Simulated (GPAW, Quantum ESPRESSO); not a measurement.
Consider AlWO4 (Cmmm).

```xyz
6
Lattice="3.1717 -3.3217 0.0000 3.1717 3.3217 0.0000 0.0000 0.0000 2.8222" Properties=species:S:1:pos:R:3 pbc="T T T"
W     0.0000    0.0000    1.4111
Al    3.1717    0.0000    0.0000
O     3.1717    1.8914    0.0000
O     3.1717   -1.8914    0.0000
O     4.4296    0.0000    1.4111
O     1.9138    0.0000    1.4111
```

Absorber: atom 2, with 6 O at 1.89 Å (octahedral, site symmetry mmm). Method: Quantum ESPRESSO XSpectra, LDA, excited-electron core hole (neutral cell), 30-atom cell with 6.6 Å between holes, 5×5×5 k points, dipole transitions, Lorentzian half width 0.3 eV up to 4 eV, rising linearly to 2.5 eV at 25 eV, without spin-orbit coupling.

**Question.** Predict the near-edge structure at the Al K edge.

Main maxima up to 24 eV above the zero (height): 0.7 eV (0.21), 6.3 eV (1.93) and 8.8 eV (2.65). A K edge sees empty p states on the absorber. The total-energy difference is 1564.98 eV. One term is added: -13.88 eV, since the hole is spin-paired here and a spin-polarised one costs that much less in the free atom (computed apart). The photon energy is then 1551.10 eV. The tabulated edge of the element is 1559 eV. The functional leaves an error in such absolute values: in the free atom LDA prices this hole 7.2 eV below PBE (computed apart), and PBE is itself good to a few eV.

The Al K spectrum (energy from the energy zero of the input (xe0, at the border of filled and empty states); intensity scaled to a mean of 1 over the first 20 eV; the points at xe0, where the cut of filled states can leave a spike, are interpolated; polarised curves are means over the symmetry-equivalent atoms):

```csv
E (eV),isotropic,ε ∥ x,ε ∥ y,ε ∥ z
-2.00,0.02,0.02,0.02,0.02
-1.25,0.03,0.03,0.03,0.03
-0.50,0.05,0.06,0.04,0.05
0.25,0.17,0.21,0.12,0.17
1.00,0.18,0.15,0.13,0.27
1.75,0.11,0.10,0.14,0.09
2.50,0.09,0.08,0.11,0.09
3.25,0.13,0.11,0.14,0.13
4.00,0.31,0.18,0.38,0.37
4.75,0.89,0.45,1.28,0.92
5.50,1.18,1.55,0.98,1.01
6.25,1.91,3.93,0.87,0.94
7.00,1.59,2.12,1.42,1.22
7.75,1.97,1.59,2.34,1.98
8.50,2.57,1.78,3.10,2.82
9.25,2.50,1.95,2.81,2.73
10.00,2.17,1.83,2.28,2.39
10.75,1.81,1.53,1.72,2.17
11.50,1.44,1.20,1.25,1.88
12.25,1.15,0.92,0.97,1.57
13.00,0.92,0.79,0.81,1.17
13.75,0.78,0.76,0.72,0.86
14.50,0.71,0.76,0.70,0.66
15.25,0.67,0.75,0.72,0.55
16.00,0.65,0.72,0.74,0.49
16.75,0.62,0.67,0.71,0.49
17.50,0.61,0.63,0.66,0.53
18.25,0.59,0.59,0.61,0.57
19.00,0.57,0.55,0.56,0.59
19.75,0.53,0.52,0.51,0.57
20.50,0.50,0.50,0.48,0.53
21.25,0.48,0.50,0.46,0.48
22.00,0.46,0.50,0.44,0.44
22.75,0.45,0.49,0.44,0.42
23.50,0.45,0.49,0.45,0.42
24.25,0.47,0.50,0.47,0.43
25.00,0.49,0.51,0.50,0.45
25.75,0.51,0.53,0.54,0.47
26.50,0.54,0.55,0.58,0.50
27.25,0.58,0.59,0.62,0.53
28.00,0.62,0.62,0.66,0.56
28.75,0.64,0.66,0.68,0.59
29.50,0.66,0.68,0.68,0.62
30.25,0.66,0.69,0.65,0.63
31.00,0.64,0.68,0.63,0.62
31.75,0.62,0.66,0.61,0.59
```

The primitive cell holds an odd number of electrons, so a spin-paired run has to come out metallic; that is right for a metal, but some such compounds are magnetic or distorted insulators. Lifetime broadening is put in by hand, and intensities beyond about 20 eV depend on it and on the partial waves; weight that the partial waves miss at high energy is lost. The structure is a computed Materials Project entry and may be a hypothetical form.

Wall times of the underlying runs (LDA, AlWO4, cutoff 50 Ry), on shared hosts:

| program | run | atoms | k-mesh | core hole | hardware | wall time |
| --- | --- | --- | --- | --- | --- | --- |
| Quantum ESPRESSO's pw.x | SCF | 6 | 6×6×9 | – | 4 MPI ranks of Arm Neoverse V1 | 25 s |
| Quantum ESPRESSO's pw.x | SCF | 30 | 4×4×4 | XCH | 4 MPI ranks of Arm Neoverse V1 | 9.4 min |
| Quantum ESPRESSO's xspectra.x | a stored spectrum broadened anew | 30 | 5×5×5 | XCH | 1 thread of Arm Neoverse V1 | 7.3 s |

Each time is that of one step. Some steps read the files of earlier runs, which need not all be listed here.

[Banner, clock and machine lines of the logs are left out without a mark of their own.]

[Logs are printed without paths, hosts, clocks, repeated set-up lines and the standing remarks that a program may print on its own settings, such as how far it seeks lower states.]

[Hosts, paths, dates, database ids (printed as entryN), source tags and the programs' standing remarks are cut or masked in the printed files.]

[Lists of maxima count a maximum above −3 eV only where it reaches 4 % of the highest in the window and stands out from its surroundings by 2 % of it (1.5 % where it reaches 55 %); shoulders and weaker maxima are passed over, and of the rest the first, up to two pre-edge ones and the few strongest are named.]

[This study's Quantum ESPRESSO runs used version 7.5.]
